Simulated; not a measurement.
# Cost against accuracy in the optics of CdS (Greenockite)

Settings are changed, step by step, from a base run on CdS (Greenockite). The cell comes from an older database entry, whose edges can differ from later determinations, mostly by under a per cent.

Main program and level: unnamed code; DFT, PBE, plane-wave PAW, default files, scalar-relativistic, independent-particle optical response without local fields.

The database entry behind the starting cell differs from later determinations by our own check (about 0.35 % long), so it need not match the best structure at ambient conditions.

## Step 1: Set-up

The structure is hexagonal, space group P6_3mc (No. 186). The conventional cell has a = 4.150 Å, b = 4.150 Å, c = 6.737 Å, α = 90.00°, β = 90.00°, γ = 120.00°. Cd has 4 S at 2.53 to 2.54 Å nearest. Nearest to S lie 4 Cd at 2.53 to 2.54 Å. Farther neighbours and most contacts between anions are not listed.

## Step 2: Spectrum

With the density converged, the vertical transitions are summed over the zone.

File input.yaml:

```yaml
crystal:
  lattice:
    - [4.15, 0.0, 0.0]
    - [-2.075, 3.5940054257, 0.0]
    - [0.0, 0.0, 6.737]
  atoms:
    - { symbol: Cd, position: [0.6666666667, 0.3333333333, 0.5] }
    - { symbol: Cd, position: [0.3333333333, 0.6666666667, 0.0] }
    - { symbol: S, position: [0.6666666667, 0.3333333333, 0.875] }
    - { symbol: S, position: [0.3333333333, 0.6666666667, 0.375] }
kpoints:
  mp_grid: { grid: [7, 7, 4] }
scf:
  occupations: { method: fixed }
hamiltonian:
  xc: pbe
  pseudopotentials: { kind: paw }
output:
  optics:
    e_range: [0, 14]
    de: 0.05
    sigma: 0.1
    nscf_kmesh: { grid: [6, 6, 4] }
    bands: { spectra_wanted_up_to: 14 }
```

Command:

```console
dft run input.yaml --threads 4 --pin off --max-ram 8192MiB --backend cpu --events-out ev --progress --plain --runs-dir out
```

Numbers of over 12 decimals in the logs are rounded to 6 here.

Output:

```text
[...]
Crystal: 4 atoms, lattice volume = 100.483 Å³
Basis set: ecut = 420 eV, 1973 PW (Γ)
Bands: 32, of which v1, the nominal top of the filled ones, is band 26 counted from 1 (25 counted from 0)
[...]
Space group: P63mc (ITA 186), of the structure as read, at distance tolerance 4.6e-5 Å
k-points: 24 of 196 (time reversal used)
[...]
preconditioner: auto → Resta (q_TF=auto, 2.445 Å⁻¹)  ε∞=4.7  [insulator: Δε(μ)=1.190 eV  Ē_g=11.629 eV  n_scr=22 (ndim 8)  ℏωp=22.2 eV  f_vac=0.131  ε∞_Penn≈4.7]
[...]
SCF 1 converged in 9 iterations: F = -18315.637870 eV  dr2 = 2.06e-12
[...]
SCF converged after 9 iterations
Free energy (F): -18315.637870 eV
[...]
Fermi energy:    6.731692 eV
[...]
(head of the table of spectra)
# eps_inf(xx yy zz) = 6.374720 6.374720 6.439184
# eps_inf_bands = all
# eps_inf_summed_bands(xx yy zz) = 6.224363 6.224363 6.288171
# eps_inf_completed(xx yy zz) = 6.374720 6.374720 6.439184
# k_sum = mesh_cells
# eps2_relative_error = 0.0008
# eps_inf_relative_error = 0.0038
# f_sum_n_eff(xx yy zz) = 21.025111 21.025111 21.005115 of n_electrons = 52.000000
# f_sum_n_eff_momentum_only(xx yy zz) = 19.629721 19.629721 19.641595
# n_bands = 57
# n_bands_set_by = photon_energy
# valid_up_to_ev = 22.770172
# evaluated_top_ev = 126.400000
# all_electron_strengths = true
# band_completion = completed
# lanczos_steps = 8
# wanted_up_to_ev = 14.000000
# change_inside_cells = 0.0013 (estimated)
```

Run time: 42 s. Hardware: 4 threads of Arm Neoverse V2, shared host; peak memory 0.92 GiB.

This step gave:

```
electronic dielectric constant ε∞, mean over x, y and z (by symmetry where fewer were run)                                                          : 6.396
absorption onset, first axis (α over 10⁴ cm⁻¹, or the direct gap if that lies higher)                                                               : 1.236 eV
main peak of Im epsilon, first axis                                                                                                                 : 6.691 eV
photocurrent from vertical transitions in a film 500 nm thick on a perfect mirror (two passes), AM1.5G, no front reflection, all carriers collected : 37.83 mA/cm²
least direct gap on the mesh                                                                                                                        : 1.196 eV
bands summed                                                                                                                                        : 57
spectra valid up to                                                                                                                                 : 22.77 eV
program's estimate of the k-sum error in Im epsilon                                                                                                 : 0.08 %
electrons in the f-sum                                                                                                                              : 21.03
```

The Im ε has structure finer than the step of the table below, so its rows give means over 0.5 eV, whole bins alone (the curve runs from 0 to 14 eV). Peaks (eV: height): E ∥ x or y 5.70: 7.53, 6.70: 10.00, 7.75: 8.39; E ∥ z 4.45: 9.22, 6.70: 10.5, 7.80: 8.61.

The Im ε by photon energy; means over each step:

| photon energy (eV) | E ∥ x or y | E ∥ z |
| --- | --- | --- |
| 0.5 | 0 | 0 |
| 1.0 | 0.0696 | 0.0379 |
| 1.5 | 1.07 | 1.06 |
| 2.0 | 1.45 | 1.56 |
| 2.5 | 1.63 | 1.78 |
| 3.0 | 1.92 | 2.03 |
| 3.5 | 3.18 | 2.51 |
| 4.0 | 4.82 | 4.08 |
| 4.5 | 6.32 | 8.59 |
| 5.0 | 6.17 | 7.77 |
| 5.5 | 6.60 | 5.66 |
| 6.0 | 5.65 | 4.44 |
| 6.5 | 8.61 | 8.90 |
| 7.0 | 7.02 | 7.08 |
| 7.5 | 7.46 | 6.70 |
| 8.0 | 6.36 | 6.90 |
| 8.5 | 3.36 | 3.42 |
| 9.0 | 2.86 | 2.58 |
| 9.5 | 2.23 | 2.29 |
| 10.0 | 1.87 | 2.17 |
| 10.5 | 1.65 | 1.71 |
| 11.0 | 1.77 | 1.54 |
| 11.5 | 1.43 | 1.45 |
| 12.0 | 1.02 | 0.997 |
| 12.5 | 0.954 | 0.873 |
| 13.0 | 1.03 | 1.07 |
| 13.5 | 0.814 | 0.878 |

## Step 3: Scissors of 0.4 eV

The gap is opened by hand; the transitions move up and the static response falls.

Edit input.yaml of step 2 so:

```diff
@@ -22,2 +22,3 @@
     sigma: 0.1
+    scissors: 0.4
     nscf_kmesh: { grid: [6, 6, 4] }
```

Output:

```text
[...]
Crystal: 4 atoms, lattice volume = 100.483 Å³
Basis set: ecut = 420 eV, 1973 PW (Γ)
Bands: 32, of which v1, the nominal top of the filled ones, is band 26 counted from 1 (25 counted from 0)
[...]
k-points: 24 of 196 (time reversal used)
[...]
SCF 1 converged in 9 iterations: F = -18315.637870 eV  dr2 = 2.06e-12
[...]
SCF converged after 9 iterations
Free energy (F): -18315.637870 eV
[...]
Fermi energy:    6.731692 eV
[...]
(head of the table of spectra)
# eps_inf(xx yy zz) = 5.957541 5.957541 6.016395
# eps_inf_bands = all
# eps_inf_summed_bands(xx yy zz) = 5.805158 5.805158 5.863578
# eps_inf_completed(xx yy zz) = 5.957541 5.957541 6.016395
# k_sum = mesh_cells
# eps2_relative_error = 0.0008
# eps_inf_relative_error = 0.0038
# f_sum_n_eff(xx yy zz) = 20.803039 20.803039 20.778910 of n_electrons = 52.000000
# f_sum_n_eff_momentum_only(xx yy zz) = 19.478197 19.478197 19.496425
# n_bands = 56
# n_bands_set_by = photon_energy
# valid_up_to_ev = 22.548468
# evaluated_top_ev = 126.100000
# all_electron_strengths = true
# band_completion = completed
# lanczos_steps = 8
# wanted_up_to_ev = 14.000000
# change_inside_cells = 0.0013 (estimated)
```

Elapsed: 43 s, on 4 threads; peak memory 0.92 GiB; 2.8 min of CPU time.

Read-outs, printed or worked out from the files:

```
electronic dielectric constant ε∞, mean over x, y and z (by symmetry where fewer were run)                                                          : 5.977
absorption onset, first axis (α over 10⁴ cm⁻¹, or the direct gap if that lies higher)                                                               : 1.611 eV
main peak of Im epsilon, first axis                                                                                                                 : 7.091 eV
photocurrent from vertical transitions in a film 500 nm thick on a perfect mirror (two passes), AM1.5G, no front reflection, all carriers collected : 24.56 mA/cm²
least direct gap on the mesh                                                                                                                        : 1.596 eV
bands summed                                                                                                                                        : 56
spectra valid up to                                                                                                                                 : 22.55 eV
electrons in the f-sum                                                                                                                              : 20.80
```

The Im ε, E ∥ x or y has structure finer than the step of the table below, so its rows give means over 0.5 eV, whole bins alone (the curve runs from 0 to 14 eV). Peaks (eV: height): base run 5.70: 7.53, 6.70: 10.00, 7.75: 8.39; scissors of 0.4 eV 6.10: 7.53, 7.10: 10.00, 8.15: 8.39.

The runs together, line E ∥ x or y. The Im ε, E ∥ x or y by photon energy; means over each step:

```
photon energy (eV)  base run  scissors of 0.4 eV
               0.5         0                   0
               1.0    0.0696                   0
               1.5      1.07               0.208
               2.0      1.45                1.21
               2.5      1.63                1.49
               3.0      1.92                1.67
               3.5      3.18                2.02
               4.0      4.82                3.55
               4.5      6.32                5.37
               5.0      6.17                6.23
               5.5      6.60                6.07
               6.0      5.65                6.67
               6.5      8.61                5.84
               7.0      7.02                8.97
               7.5      7.46                6.61
               8.0      6.36                7.67
               8.5      3.36                5.56
               9.0      2.86                3.14
               9.5      2.23                2.77
              10.0      1.87                2.13
              10.5      1.65                1.78
              11.0      1.77                1.69
              11.5      1.43                1.73
              12.0      1.02                1.35
              12.5     0.954               0.953
              13.0      1.03                1.00
              13.5     0.814               0.980
```

ε∞ goes from 6.40 to 5.98, the least direct gap goes from 1.20 to 1.60 eV, the onset goes from 1.24 to 1.61 eV and the main peak goes from 6.69 to 7.09 eV, at about the same cost.

## Step 4: Scissors of 0.8 eV

A scissors shift moves all empty bands up rigidly, as a cheap stand-in for the quasiparticle correction.

Edit input.yaml of step 3 so:

```diff
@@ -22,3 +22,3 @@
     sigma: 0.1
-    scissors: 0.4
+    scissors: 0.8
     nscf_kmesh: { grid: [6, 6, 4] }
```

Output:

```text
[...]
Crystal: 4 atoms, lattice volume = 100.483 Å³
Basis set: ecut = 420 eV, 1973 PW (Γ)
Bands: 32, of which v1, the nominal top of the filled ones, is band 26 counted from 1 (25 counted from 0)
[...]
k-points: 24 of 196 (time reversal used)
[...]
SCF 1 converged in 9 iterations: F = -18315.637870 eV  dr2 = 2.06e-12
[...]
SCF converged after 9 iterations
Free energy (F): -18315.637870 eV
[...]
Fermi energy:    6.731692 eV
[...]
(head of the table of spectra)
# eps_inf(xx yy zz) = 5.616873 5.616873 5.670913
# eps_inf_bands = all
# eps_inf_summed_bands(xx yy zz) = 5.462782 5.462782 5.516176
# eps_inf_completed(xx yy zz) = 5.616873 5.616873 5.670913
# k_sum = mesh_cells
# eps2_relative_error = 0.0008
# eps_inf_relative_error = 0.0038
# f_sum_n_eff(xx yy zz) = 20.582015 20.582015 20.549765 of n_electrons = 52.000000
# f_sum_n_eff_momentum_only(xx yy zz) = 19.322375 19.322375 19.329233
# n_bands = 55
# n_bands_set_by = photon_energy
# valid_up_to_ev = 22.382075
# evaluated_top_ev = 126.500000
# all_electron_strengths = true
# band_completion = completed
# lanczos_steps = 8
# wanted_up_to_ev = 14.000000
# change_inside_cells = 0.0011 (estimated)
```

The job ended after 42 s (4 threads; peak memory 0.91 GiB).

Numbers from this step:

| Quantity | Value |
| --- | --- |
| electronic dielectric constant ε∞, mean over x, y and z (by symmetry where fewer were run) | 5.635 |
| absorption onset, first axis (α over 10⁴ cm⁻¹, or the direct gap if that lies higher) | 1.996 eV |
| main peak of Im epsilon, first axis | 7.491 eV |
| photocurrent from vertical transitions in a film 500 nm thick on a perfect mirror (two passes), AM1.5G, no front reflection, all carriers collected | 14.19 mA/cm² |
| least direct gap on the mesh | 1.996 eV |
| bands summed | 55 |
| spectra valid up to | 22.38 eV |
| electrons in the f-sum | 20.58 |

The Im ε, E ∥ x or y has structure finer than the step of the table below, so its rows give means over 0.5 eV, whole bins alone (the curve runs from 0 to 14 eV). Peaks (eV: height): base run 5.70: 7.53, 6.70: 10.00, 7.75: 8.39; scissors of 0.8 eV 6.50: 7.53, 7.50: 10.00, 8.55: 8.39.

The runs together, line E ∥ x or y. Table of Im ε, E ∥ x or y by photon energy; means over each step:

```csv
photon energy (eV),base run,scissors of 0.8 eV
0.5,0,0
1.0,0.0696,0
1.5,1.07,0
2.0,1.45,0.403
2.5,1.63,1.30
3.0,1.92,1.53
3.5,3.18,1.72
4.0,4.82,2.17
4.5,6.32,3.88
5.0,6.17,5.87
5.5,6.60,6.19
6.0,5.65,6.00
6.5,8.61,6.45
7.0,7.02,6.37
7.5,7.46,8.90
8.0,6.36,6.57
8.5,3.36,7.65
9.0,2.86,4.84
9.5,2.23,3.04
10.0,1.87,2.65
10.5,1.65,2.06
11.0,1.77,1.69
11.5,1.43,1.73
12.0,1.02,1.67
12.5,0.954,1.27
13.0,1.03,0.910
13.5,0.814,1.05
```

ε∞ goes from 6.40 to 5.63, the least direct gap goes from 1.20 to 2.00 eV, the onset goes from 1.24 to 2.00 eV and the main peak goes from 6.69 to 7.49 eV, at about the same cost.

## Step 5: Scissors of 1.2 eV

Edit input.yaml of step 4 so:

```diff
@@ -22,3 +22,3 @@
     sigma: 0.1
-    scissors: 0.8
+    scissors: 1.2
     nscf_kmesh: { grid: [6, 6, 4] }
```

Output:

```text
[...]
Crystal: 4 atoms, lattice volume = 100.483 Å³
Basis set: ecut = 420 eV, 1973 PW (Γ)
Bands: 32, of which v1, the nominal top of the filled ones, is band 26 counted from 1 (25 counted from 0)
[...]
k-points: 24 of 196 (time reversal used)
[...]
SCF 1 converged in 9 iterations: F = -18315.637870 eV  dr2 = 2.06e-12
[...]
SCF converged after 9 iterations
Free energy (F): -18315.637870 eV
[...]
Fermi energy:    6.731692 eV
[...]
(head of the table of spectra)
# eps_inf(xx yy zz) = 5.330443 5.330443 5.380074
# eps_inf_bands = all
# eps_inf_summed_bands(xx yy zz) = 5.173891 5.173891 5.223149
# eps_inf_completed(xx yy zz) = 5.330443 5.330443 5.380074
# k_sum = mesh_cells
# eps2_relative_error = 0.0008
# eps_inf_relative_error = 0.0039
# f_sum_n_eff(xx yy zz) = 20.340341 20.340341 20.318908 of n_electrons = 52.000000
# f_sum_n_eff_momentum_only(xx yy zz) = 19.160513 19.160513 19.166194
# n_bands = 54
# n_bands_set_by = photon_energy
# valid_up_to_ev = 22.222601
# evaluated_top_ev = 126.200000
# all_electron_strengths = true
# band_completion = completed
# lanczos_steps = 8
# wanted_up_to_ev = 14.000000
# change_inside_cells = 0.0010 (estimated)
```

Run time: 39 s. Hardware: 4 threads; peak memory 0.9 GiB; 2.6 min of CPU time.

This step gave:

| Item | Value |
| --- | --- |
| electronic dielectric constant ε∞, mean over x, y and z (by symmetry where fewer were run) | 5.347 |
| absorption onset, first axis (α over 10⁴ cm⁻¹, or the direct gap if that lies higher) | 2.396 eV |
| main peak of Im epsilon, first axis | 7.891 eV |
| photocurrent from vertical transitions in a film 500 nm thick on a perfect mirror (two passes), AM1.5G, no front reflection, all carriers collected | 7.364 mA/cm² |
| least direct gap on the mesh | 2.396 eV |
| bands summed | 54 |
| spectra valid up to | 22.22 eV |
| electrons in the f-sum | 20.34 |

The runs together, line E ∥ x or y. The Im ε, E ∥ x or y by photon energy; read off at these points:

```
photon energy (eV)  base run  scissors of 1.2 eV
             1.000    9.1e-4                   0
             1.250     0.498                   0
             1.500      1.14                   0
             1.750      1.34                   0
             2.000      1.46                   0
             2.250      1.54             0.00706
             2.500      1.63               0.703
             2.750      1.73                1.19
             3.000      1.90                1.37
             3.250      2.19                1.48
             3.500      3.17                1.56
             3.750      4.07                1.65
             4.000      4.50                1.76
             4.250      6.66                1.94
             4.350      6.94                2.05
             4.500      6.16                2.28
             4.750      6.18                3.56
             5.000      6.17                4.10
             5.250      5.84                4.72
             5.500      6.43                6.93
             5.700      7.53                6.16
             5.750      7.08                5.95
             6.000      4.77                6.44
             6.250      7.06                6.00
             6.500      8.62                5.91
             6.700     10.00                6.43
             6.750      9.79                6.66
             7.000      6.12                6.26
             7.250      6.90                4.99
             7.500      7.18                7.30
             7.750      8.39                9.15
             7.900      7.03               10.00
             8.000      6.13                9.18
             8.250      4.53                5.93
             8.500      3.13                7.09
             8.750      3.07                7.37
             8.950      2.87                8.39
             9.000      2.84                8.15
             9.250      2.67                5.85
             9.500      2.15                4.10
             9.750      2.07                3.05
            10.000      1.86                3.06
            10.250      1.62                2.81
            10.500      1.63                2.60
            10.750      1.76                2.08
            11.000      1.80                2.10
            11.250      1.64                1.80
            11.500      1.43                1.59
            11.750      1.24                1.66
            12.000     0.991                1.80
            12.250     0.872                1.78
            12.500     0.920                1.60
            12.750      1.11                1.39
            13.000      1.05                1.19
            13.250     0.881               0.957
            13.500     0.787               0.861
            13.750     0.834               0.965
            14.000      1.12                1.11
```

ε∞ goes from 6.40 to 5.35, the least direct gap goes from 1.20 to 2.40 eV, the onset goes from 1.24 to 2.40 eV and the main peak goes from 6.69 to 7.89 eV, at about the same cost.

(Continued in part 2 of 2.)

[Logs are printed without paths, hosts, clocks, repeated set-up lines and the standing remarks that a program may print on its own settings, such as how far it seeks lower states.]

[Hosts, paths, dates, database ids (printed as entryN), source tags and the programs' standing remarks are cut or masked in the printed files.]
